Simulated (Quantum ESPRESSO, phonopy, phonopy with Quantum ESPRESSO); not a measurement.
Records of electronic-structure calculations.

```cif
data_naf
_symmetry_space_group_name_H-M 'Fm-3m'
_symmetry_Int_Tables_number 225
_cell_length_a 4.6281
_cell_length_b 4.6281
_cell_length_c 4.6281
_cell_angle_alpha 90.000
_cell_angle_beta 90.000
_cell_angle_gamma 90.000
_cell_volume 99.13
loop_
_atom_site_label
_atom_site_type_symbol
_atom_site_symmetry_multiplicity
_atom_site_Wyckoff_symbol
_atom_site_fract_x
_atom_site_fract_y
_atom_site_fract_z
_atom_site_occupancy
Na1 Na 4 a 0.00000 0.00000 0.00000 1
F1 F 4 b 0.50000 0.00000 0.00000 1
_calc_subject 'NaF (Fm-3m): phonons against volume'
_calc_method 'DFT PBEsol, scalar-relativistic, plane waves, PseudoDojo norm-conserving pseudopotentials'
_calc_program 'Quantum ESPRESSO 7.5, phonopy with Quantum ESPRESSO 4.10.0 / 7.5 and phonopy 4.10.0'
_calc_settings_of_one_run 'cutoff 88 Ry, 6×6×6 k-mesh, fixed occupations, 2×2×2 supercell, supercell k mesh 3×3×3, displacement 0.02 Å'
_calc_volume_expansion_coefficient_at_300_k '105.7 1e-6/K'
_calc_isothermal_bulk_modulus_at_300_k '41.49 GPa'
_calc_c_p_at_300_k '23.87 J/mol-atom/K'
_calc_grueneisen_parameter_at_300_k '1.488'
_calc_mean_mode_grueneisen_parameter_at_300_k '1.43'
```

Wall times in the study that this comes from, which may hold more runs than are used here (PBEsol, NaF, cutoff 88 Ry), on shared hosts:

| program | run | atoms | k-mesh | supercell | hardware | runs | wall time |
| --- | --- | --- | --- | --- | --- | --- | --- |
| Quantum ESPRESSO's pw.x | SCF | 2 | 6×6×6 | – | 8 MPI ranks of Intel Xeon Platinum 8259CL at 2.50GHz (Skylake/Cascade Lake) | 1 | 2.6 s |
| Quantum ESPRESSO's pw.x | cell relaxation | 2 | 8×8×8 | – | 8 MPI ranks of Intel Xeon Platinum 8259CL at 2.50GHz (Skylake/Cascade Lake) | 1 | 12 s |
| Quantum ESPRESSO's pw.x | SCF | 2 | 8×8×8 | – | 8 MPI ranks of Intel Xeon Platinum 8259CL at 2.50GHz (Skylake/Cascade Lake) | 6 | 3.7 to 3.9 s each |
| Quantum ESPRESSO's ph.x | phonons by linear response | 2 | 8×8×8 | – | 8 MPI ranks of Intel Xeon Platinum 8259CL at 2.50GHz (Skylake/Cascade Lake) | 6 | 42 to 45 s each |
| Quantum ESPRESSO's pw.x | SCF | 16 in the unit cell | 3×3×3 | 2×2×2 | 4 MPI ranks of Intel Xeon Platinum 8259CL at 2.50GHz (Skylake/Cascade Lake) | 7 | 80 to 98 s each |

Each time is that of one step. Some steps read the files of earlier runs, which need not all be listed here.

[Logs are printed without paths, hosts, clocks, repeated set-up lines and the standing remarks that a program may print on its own settings, such as how far it seeks lower states.]

[Hosts, paths, dates, database ids (printed as entryN), source tags and the programs' standing remarks are cut or masked in the printed files.]

[A step with changed settings may run another functional than the one named; its input shows which.]
